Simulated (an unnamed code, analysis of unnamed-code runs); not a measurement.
# Charge state 0 of V_P in BP (F-43m), part 2 of 2

Wanted: the geometry of V_P at charge 0 in BP (F-43m), and the states that it brings. We take a cell of 64 host atoms with 1 P taken out.

unnamed code; plane-wave PAW DFT, r2SCAN; relaxation and single points of a defect supercell.

So far: The structure; Relaxing the atoms, r2SCAN.

### Step 2. Relaxing the atoms, r2SCAN (continued)

Level of this step: plane-wave PAW DFT, r2SCAN; relaxation of all atoms of a defect supercell (unnamed code).

The steps of the relaxation:

| step | energy less that of the first step (eV) | largest force component (eV/Å) |
| --- | --- | --- |
| 1 | 0.0000 | 1.9844 |
| 2 | -1.6288 | 0.8232 |
| 3 | -2.2058 | 0.1884 |
| 4 | -2.2028 | 0.2369 |
| 5 | -2.2153 | 0.0281 |
| 6 | -2.2157 | 0.0093 |
| 7 | -2.2158 | 0.0033 |

Relaxation step 4 was tried and not accepted.

The atoms that moved most (Å, from the sites as typed, ahead of the random displacement, the mean shift of all atoms taken out):

| atom | dx | dy | dz | length |
| --- | --- | --- | --- | --- |
| B11 | -0.127 | 0.109 | 0.127 | 0.210 |
| B56 | 0.126 | 0.108 | -0.126 | 0.208 |
| B18 | -0.113 | -0.115 | -0.114 | 0.197 |
| B33 | 0.114 | -0.114 | 0.113 | 0.197 |
| P20 | 0.014 | 0.020 | 0.013 | 0.028 |
| P36 | -0.013 | 0.020 | -0.014 | 0.027 |
| P7 | -0.016 | 0.016 | -0.012 | 0.026 |
| P22 | 0.016 | 0.016 | 0.011 | 0.026 |

The largest force component ends at 0.0033 eV/Å, within the tolerance of 0.01 eV/Å. The energy fell by 2.22 eV, counted from the randomly displaced start.

The atoms nearest to the centre after the run:

| atom | distance (Å) |
| --- | --- |
| B33 | 2.155 |
| B18 | 2.159 |
| B11 | 2.175 |
| B56 | 2.180 |
| P7 | 3.180 |
| P6 | 3.182 |
| P37 | 3.184 |
| P22 | 3.186 |
| P36 | 3.187 |
| P20 | 3.191 |
| P14 | 3.196 |
| P13 | 3.198 |
| P45 | 3.199 |
| P30 | 3.201 |
| P5 | 3.209 |
| P52 | 3.216 |

### Step 3. Single point

The relaxed structure is kept and the sampling changed to a 2×2×2 shifted mesh. This run also reports how far each state near the gap is spread, and the spin density at the nuclei.

The sampling is now a 2×2×2 shifted mesh.

Input file q0_M1.point/input.yaml:

```yaml
crystal:
  checkpoint: "../q0_M1.relax_smeared.run"
  host: checkpoint
basis:
  ecutwfc: 500
  xc_grid: 2
hamiltonian:
  xc: r2scan
kpoints:
  mp_grid: { grid: [2, 2, 2], shift: [0.5, 0.5, 0.5] }
magnetization:
  spin_polarized: true
  initial_magnetization: 1
  spin_locking: { lock_magnetization: hard }
scf:
  occupations: { method: fermi_dirac, width: 0.01 }
  max_iter: 60
output:
  forces: true
  eigenvalues: true
  charged_corrections:
    epsilon: 9.3
    static_epsilon: 9.45
    defect_position: [0.375, 0.375, 0.375]
  eigenstates: { localisation: true }
  populations: true
  efg: {}
  band_densities: [{ bands: [v1, v1] }, { bands: [c1, c1] }]
  write_density: true
  write_potential: true
  volumetric_format: npy
checkpoint:
  read: "../q0_M1.relax_smeared.run"
  write: "../q0_M1.point.run"
  compress: false
  write_wavefunctions: false
  write_every: 100000
```

The run is started by

```sh
$ dft run input.yaml --threads 4 --pin off --max-ram 7536MiB --backend cpu --events-out ev --progress --plain --runs-dir out
```

Numbers of over 12 decimals in the logs are rounded to 6 here.

The program printed:

```text
[...]
Warning: the atoms were moved onto the symmetric positions of the space group found under crystal.symmetry.tolerance 1.0e-5 (fractional; [...]
[...]
Warning: checkpoint.read: the run can stay near the saved state's solution: 50 site(s) moved relative to the saved geometry (max |Δs| = 5.884e-6 fractional); [...]
crystal.checkpoint: the structure is that of <dir>, a `relax` run, at its step 7: its result, under r2scan at a charge of 0 e; 63 atoms read, 0 with a starting moment; crystal.structure_sha256 for this input is
[...]
Crystal: 63 atoms, lattice volume = 746.836 Å³
Basis set: ecut = 500 eV, 18949 PW (Γ), exchange–correlation on 144×144×144 points (8 copies of the dense FFT grid, shifted against one another)
Bands: 189, of which v1, the nominal top of the filled ones, is band 126 counted from 1 (125 counted from 0)
Symmetry: 2 space group operations
[...]
k-points: 3 of 8 (time reversal used)
[...]
Starting moments: Σ|m| = 1 μB on 63 of 63 sites; this step starts from the density that it was given
[...]
SCF iter  14: F=-28568.840367 eV  HF=-28568.840367 eV  |F-HF|=1.46e-8  |Δ(HF+E_count)|=   5.60e-8  Δρ=5.33e-7 (↑4.98e-7 ↓5.33e-7)  dr2=4.85e-9  dr2_τ=4.82e-11  dr2_m=1.56e-10  M=1.000 μB ∫|m|=1.240 μB  ethr=6.49e-12  ⟨swp⟩=9.8  Hψ=6004  notcnv=0
SCF 1 converged in 14 iterations: F = -28568.840367 eV  dr2 = 4.85e-9
[...]
this state was not tested for a lower state beside it, because the mixer in use, unlike msr1, does not test its closes by its own steps (another_mixer; see scf.mixing.algorithm and scf.lower_state_search)
SCF converged after 14 iterations
Magnetization: 1.0000 μB (126.0000 up, 125.0000 down)
Absolute magnetization: 1.2446 μB (∫|ρ↑−ρ↓|, with the PAW one-centre terms)
[...]
Per-site moments (μB) at R_I (Å): [(-0.00090498, 0.810326), (0.00351121, 0.807538), (0.00351121, 0.807538), [... 60 left out ...]
Free energy (F): -28568.840367 eV
[...]
Internal energy: -28568.840367 eV  (E = F + TS)
E sigma→0 (E₀):  -28568.840367 eV
Fermi energy:    9.969034 (↑ 9.969038, ↓ 9.544838) eV
[...]
--- Forces (eV/Å), atoms counted from 1 ---
  atom   1  B     -0.00387087     0.02935471     0.00387087
  atom   2  B     -0.03637454     0.02098899    -0.00506645
  [... 3 atoms left out ...]
  atom   6  P     -0.02857881    -0.09524728    -0.18075734
  atom   7  P      0.18075734    -0.09524728     0.02857881
  [... 3 atoms left out ...]
  atom  11  B      0.26428400    -0.03616003    -0.26428400
  [... 6 atoms left out ...]
  atom  18  B      0.15966034     0.24788277     0.16112692
  [... 1 atom left out ...]
  atom  20  P     -0.04046329    -0.27473381    -0.04123591
  [... 1 atom left out ...]
  atom  22  P     -0.17916690    -0.09504235    -0.02937099
  [... 10 atoms left out ...]
  atom  33  B     -0.16112692     0.24788277    -0.15966034
  [... 2 atoms left out ...]
  atom  36  P      0.04123591    -0.27473381     0.04046329
  atom  37  P      0.02937099    -0.09504235     0.17916690
  [... 18 atoms left out ...]
  atom  56  B     -0.25962008    -0.03252089     0.25962008
  [... 7 atoms left out ...]
  max |Σ_I F_I| component: 1.47e-3 eV/Å
--- PAW observables at the nuclei: V_zz in 10²¹ V/m², potentials from the cell's mean, atoms counted from 1 ---
  [... 10 lines on atoms farther from the defect left out ...]
  atom   6  P  V_zz =    +1.177785   η = 0.5304   by run symmetry: allowed
            electrostatic potential = -1494.813971 V   contact ρ = 15990.414924 e/Å³   contact ρ_s (e/Å³): all electrons -0.043069, valence -0.033611
  atom   7  P  V_zz =    +1.177785   η = 0.5304   by run symmetry: allowed
[...]
atom  11  B  V_zz =    +1.678007   η = 0.0345   by run symmetry: allowed
[...]
atom  18  B  V_zz =    +1.721661   η = 0.0045   by run symmetry: allowed
[...]
atom  20  P  V_zz =    +1.214663   η = 0.4465   by run symmetry: allowed
[...]
atom  22  P  V_zz =    +1.177477   η = 0.5335   by run symmetry: allowed
[...]
atom  33  B  V_zz =    +1.721661   η = 0.0045   by run symmetry: allowed
[...]
atom  36  P  V_zz =    +1.214663   η = 0.4465   by run symmetry: allowed
[...]
atom  37  P  V_zz =    +1.177477   η = 0.5335   by run symmetry: allowed
[...]
atom  56  B  V_zz =    +1.675495   η = 0.0347   by run symmetry: allowed
[...]
--- Band table (eV; the first three rows and the last of 6) ---
[...]
[... further k-points left out ...]
--- Löwdin populations: 63 sites ---
  site symbol       q [e]    m [muB]
     0      B      3.6786    -0.0014
     1      B      3.6877     0.0069
  [... 3 atoms left out ...]
     5      P      4.2206    -0.0107
     6      P      4.2206    -0.0107
  [... 3 atoms left out ...]
    10      B      3.6001     0.2254
  [... 6 atoms left out ...]
    17      B      3.5889     0.2034
  [... 1 atom left out ...]
    19      P      4.2236    -0.0108
  [... 1 atom left out ...]
    21      P      4.2206    -0.0107
  [... 10 atoms left out ...]
    32      B      3.5889     0.2034
  [... 2 atoms left out ...]
    35      P      4.2236    -0.0108
    36      P      4.2206    -0.0107
  [... 18 atoms left out ...]
    55      B      3.6003     0.2239
  [... 7 atoms left out ...]
  spilling = 0.008865 (of n_electrons = 251.000000)
--- Band densities, each state counted as filled ---
  window                                       electrons  max residual (eV)  cut levels
  bands: [v1, v1]                    1.000000 + 1.000000             3.2e-4           0
  bands: [c1, c1]                    1.000000 + 1.000000             4.7e-4           0
```

It took 2.4 min on 4 threads of Arm Neoverse V2, shared host; peak memory 3.9 GiB; 9.1 min of CPU time.

Reading the cycles: dr2 is the Hartree energy of the density residual (eV), the measure of convergence; HF is the Harris–Foulkes estimate of the energy, which meets the free energy F at convergence.

Under r2SCAN at a 2×2×2 shifted mesh the largest force component on this structure is 0.32 eV/Å, so it isn't at rest in these settings.

States next to the filling edge at the first k-point, on the run's own zero (eigenstates.tsv). The participation number counts the atoms that a state is spread over, of 63; bands count from 0.

| spin | band | energy (eV) | occupation | participation | largest share on | share |
| --- | --- | --- | --- | --- | --- | --- |
| down | 119 | 7.523 | 1.00 | 45.6 | P63 | 0.05 |
| down | 120 | 7.534 | 1.00 | 45.7 | P63 | 0.05 |
| down | 121 | 7.700 | 1.00 | 54.3 | B17 | 0.03 |
| down | 122 | 8.273 | 1.00 | 58.0 | B4 | 0.03 |
| down | 123 | 8.303 | 1.00 | 57.7 | B2 | 0.03 |
| down | 124 | 8.826 | 1.00 | 12.9 | B11 | 0.15 |
| down | 125 | 10.253 | 0.00 | 6.7 | B56 | 0.37 |
| down | 126 | 10.771 | 0.00 | 10.9 | B11 | 0.27 |
| down | 127 | 10.785 | 0.00 | 11.5 | B18 | 0.20 |
| down | 128 | 10.935 | 0.00 | 56.0 | B18 | 0.04 |
| down | 129 | 10.946 | 0.00 | 58.3 | B11 | 0.04 |
| up | 120 | 7.511 | 1.00 | 44.9 | P63 | 0.05 |
| up | 121 | 7.695 | 1.00 | 54.2 | B17 | 0.03 |
| up | 122 | 8.239 | 1.00 | 57.0 | B4 | 0.03 |
| up | 123 | 8.270 | 1.00 | 56.9 | B2 | 0.03 |
| up | 124 | 8.431 | 1.00 | 13.7 | B11 | 0.15 |
| up | 125 | 9.689 | 1.00 | 5.4 | B56 | 0.41 |
| up | 126 | 10.228 | 0.00 | 7.9 | B11 | 0.32 |
| up | 127 | 10.278 | 0.00 | 7.6 | B18 | 0.25 |
| up | 128 | 10.907 | 0.00 | 59.5 | P61 | 0.02 |
| up | 129 | 10.921 | 0.00 | 59.5 | P60 | 0.02 |
| up | 130 | 11.000 | 0.00 | 58.4 | B1 | 0.03 |

Under r2SCAN at the first k-point of a 2×2×2 shifted mesh, the highest filled state is spin up, spread over 5 of 63 atoms, and the lowest empty one, 0.54 eV above it, is spin up, spread over 8 of 63 atoms.

Valence electrons by atom (Löwdin), nearest atoms first, with the excess over far atoms of the same element, which can also hold differences between inequivalent host sites (the log counts sites from 0):

| atom | distance from the centre (Å) | electrons | excess |
| --- | --- | --- | --- |
| B33 | 2.16 | 3.589 | -0.088 |
| B18 | 2.16 | 3.589 | -0.088 |
| B11 | 2.18 | 3.600 | -0.076 |
| B56 | 2.18 | 3.600 | -0.076 |
| P7 | 3.18 | 4.221 | -0.029 |
| P6 | 3.18 | 4.221 | -0.029 |
| P37 | 3.18 | 4.221 | -0.029 |
| P22 | 3.19 | 4.221 | -0.029 |

The largest moments in the atoms' spheres: B11 0.09, B56 0.09, B33 0.08, B18 0.08, B8 0.01, B10 0.01 μB.

Isotropic hyperfine couplings from the contact spin densities (Fermi contact term with core polarisation, no dipolar part), the largest:

| atom | isotope | distance from the centre (Å) | contact spin density (e/Å³) | A (MHz) |
| --- | --- | --- | --- | --- |
| P55 | 31P | 6.41 | 0.280 | 75.0 |
| B56 | 11B | 2.18 | 0.351 | 74.5 |
| B11 | 11B | 2.18 | 0.351 | 74.5 |
| P31 | 31P | 6.40 | 0.274 | 73.4 |
| P47 | 31P | 6.41 | 0.274 | 73.4 |
| B18 | 11B | 2.16 | 0.318 | 67.6 |
| B33 | 11B | 2.16 | 0.318 | 67.6 |
| B8 | 11B | 4.95 | 0.0728 | 15.5 |
| B59 | 11B | 4.96 | 0.0725 | 15.4 |
| B9 | 11B | 4.95 | 0.0708 | 15.1 |

Spin density in the ac plane at fractional y = 0.375, through the centre, with atoms of P within 0.45 Å of it.

Values in units of 1e-2 e/Å³, 13 rows by 16 columns, each cell a mean:
```
 0.2  0.1  0.0  0.0  0.0  0.0  0.0  0.0  0.0  0.0  0.1  0.2  0.2  0.0  0.0  0.1
 0.0  0.0  0.0  0.0  0.0  0.0  0.0  0.0  0.0  0.0  0.0  0.0  0.0  0.0  0.0  0.0
 0.2  0.1  0.0  0.0  0.0  0.0  0.0  0.0  0.0  0.0  0.1  0.2  0.2  0.0  0.0  0.1
 0.5  0.2  0.0  0.0  0.0  0.0  0.0  0.0  0.1  0.0  0.1  0.4  0.4  0.1  0.0  0.3
 0.1  0.0  0.0 -0.2  0.0  0.0  0.0  0.0 -0.1 -0.1  0.0  0.0  0.1  0.0  0.0  0.1
 0.0  0.0 -0.2  0.2  0.6  0.4  0.3  0.5  0.4 -0.2 -0.1  0.0  0.0  0.0  0.0  0.0
 0.0  0.0  0.1  0.9  1.3  0.6  0.4  1.1  1.2  0.3 -0.1  0.0  0.0  0.0  0.0  0.0
 0.0  0.0  0.2  0.6  0.6  0.1 -0.1  0.4  0.7  0.3  0.0  0.0  0.0  0.0  0.0  0.0
 0.0  0.0  0.2  0.6  0.6  0.1 -0.1  0.4  0.7  0.3  0.0  0.0  0.0  0.0  0.0  0.0
 0.0  0.0  0.0  0.8  1.2  0.6  0.4  1.1  1.1  0.3 -0.1  0.0  0.0  0.0  0.0  0.0
 0.0  0.0 -0.2  0.1  0.5  0.4  0.3  0.5  0.3 -0.2 -0.1  0.0  0.0  0.0  0.0  0.0
 0.1  0.0  0.0 -0.1  0.0  0.0  0.0  0.0 -0.1 -0.1  0.0  0.1  0.1  0.0  0.0  0.1
 0.4  0.2  0.0  0.0  0.0  0.0  0.0  0.0  0.1  0.0  0.1  0.4  0.4  0.1  0.0  0.2
```
Columns run along a (9.1 Å), rows up along c (9.1 Å). Atoms in or near the plane, at fractional coordinates: P at (0.13, 0.13), P at (0.13, 0.62), P at (0.38, 0.88), P at (0.62, 0.13), P at (0.88, 0.38), P at (0.62, 0.62), P at (0.88, 0.88).

Valence density in the ac plane at fractional y = 0.375, through the centre, with atoms of P within 0.45 Å of it. It is the smooth field of the valence electrons, not physical close to the nuclei.

Values in e/Å³, 13 rows by 16 columns, each cell a mean:
```
0.23 0.13 0.12 0.18 0.40 0.59 0.57 0.50 0.22 0.12 0.12 0.18 0.40 0.59 0.57 0.50
0.21 0.06 0.05 0.13 0.47 0.45 0.27 0.60 0.21 0.06 0.05 0.13 0.47 0.45 0.27 0.59
0.23 0.14 0.13 0.18 0.38 0.58 0.58 0.49 0.23 0.14 0.13 0.18 0.38 0.57 0.57 0.48
0.35 0.51 0.52 0.42 0.25 0.19 0.18 0.22 0.35 0.51 0.51 0.41 0.24 0.18 0.18 0.21
0.47 0.49 0.32 0.58 0.22 0.06 0.05 0.13 0.47 0.47 0.33 0.58 0.22 0.07 0.05 0.13
0.42 0.60 0.54 0.52 0.19 0.06 0.05 0.12 0.40 0.58 0.55 0.54 0.23 0.10 0.09 0.16
0.27 0.27 0.26 0.21 0.12 0.06 0.05 0.09 0.18 0.25 0.27 0.27 0.31 0.40 0.41 0.34
0.21 0.07 0.06 0.06 0.06 0.05 0.04 0.06 0.06 0.06 0.06 0.14 0.46 0.55 0.42 0.58
0.22 0.08 0.06 0.07 0.06 0.05 0.05 0.06 0.07 0.06 0.06 0.14 0.45 0.55 0.45 0.58
0.27 0.29 0.29 0.23 0.13 0.06 0.06 0.10 0.20 0.28 0.29 0.27 0.30 0.37 0.38 0.33
0.43 0.59 0.52 0.54 0.20 0.06 0.05 0.13 0.42 0.58 0.52 0.54 0.22 0.09 0.08 0.15
0.46 0.50 0.34 0.58 0.22 0.07 0.05 0.13 0.47 0.48 0.36 0.58 0.21 0.07 0.05 0.13
0.33 0.48 0.50 0.40 0.25 0.20 0.19 0.22 0.34 0.48 0.50 0.40 0.25 0.20 0.19 0.22
```
Columns run along a (9.1 Å), rows up along c (9.1 Å). Atoms in or near the plane, at fractional coordinates: P at (0.13, 0.13), P at (0.13, 0.62), P at (0.38, 0.88), P at (0.62, 0.13), P at (0.88, 0.38), P at (0.62, 0.62), P at (0.88, 0.88).

Electrostatic potential energy in the ac plane at fractional y = 0.375, through the centre, with atoms of P within 0.45 Å of it. With pseudopotentials it is smooth inside the atoms' cores, unlike the true potential.

Ten even steps from '0' (-59 eV) to '9' (14 eV), each cell a mean:
```
9999999877789999999987789
9999999731268999999852148
9999999610048999999830027
9999999620158999999841037
9999999864579999999875568
9999999988899999999998889
9877789999999987789999999
8631379999999842258999999
8500158999999720038999999
8510169999999730048999999
9854689999999864578999999
9988899999999998899999999
9999999999999999999987789
9999999999999999999852148
9999999999999999999830027
9999999999999999999840037
9999999999999999999875468
9999999999999999999998889
9876789999999986789999999
8631379999999841258999999
8500158999999720038999999
8510269999999730048999999
9864689999999875579999999
9988899999999998899999999
```
Columns run along a (9.1 Å; values clipped at the 3rd and 97th percentile), rows up along c (9.1 Å). Atoms in or near the plane, at fractional coordinates: P at (0.13, 0.13), P at (0.13, 0.62), P at (0.38, 0.88), P at (0.62, 0.13), P at (0.88, 0.38), P at (0.62, 0.62), P at (0.88, 0.88).

From the caveats of place-levels on the r2SCAN run of this state at a 2×2×2 shifted mesh, each cut to its opening words:

- charge 0 (1 μB): flagged: stability check not made

### Step 4. Summary of results

```json
{
  "charge": "0",
  "total moment": "1.00 μB, locked in the input",
  "energy gained in the first finished relaxation of this state as set up": "2.22 eV, from the randomly displaced start",
  "largest displacement from the ideal sites": "0.21 Å",
  "atoms nearest to the centre": "B 2.16, B 2.16, B 2.18, B 2.18, P 3.18, P 3.18, P 3.18, P 3.19, P 3.19, P 3.19, P 3.20, P 3.20, P 3.20, P 3.20 Å",
  "highest filled state at the first k-point": "spin up, spread over 5 of 63 atoms",
  "lowest empty state at the first k-point": "0.54 eV above it, spin up, spread over 8 of 63 atoms"
}
```

**Reading.** At charge 0 the cell relaxes by 2.22 eV from its start (a figure that depends in part on that start) in its first finished relaxation; after the last one (r2SCAN) atoms stand up to 0.21 Å from the ideal sites; at the first k-point the highest filled state is spread over 5 of 63 atoms and the lowest empty one lies 0.54 eV above it. place-levels (r2SCAN) holds charge 0 at 1 μB, and puts (+1/0) at 0.71 eV above the valence top, with a gap of 1.41 eV. The energy fell by 2.216 eV from the randomly displaced start; against the sites as typed, B11 ends farthest off, by 0.21 Å, once the mean shift is taken out. Keep in mind: r2SCAN makes the gap too small and tends to spread out bound carriers; force components of up to 0.32 eV/Å remain in a run at the final settings.

[Logs are printed without paths, hosts, clocks, repeated set-up lines and the standing remarks that a program may print on its own settings, such as how far it seeks lower states.]

[Hosts, paths, dates, database ids (printed as entryN), source tags and the programs' standing remarks are cut or masked in the printed files.]

[A defect's name tells the site on which it was built; relaxed atoms can leave that site.]

[For some hosts the program warned that the k-mesh of the response run may be too coarse for force constants and the static dielectric constant; such warnings are not shown here.]
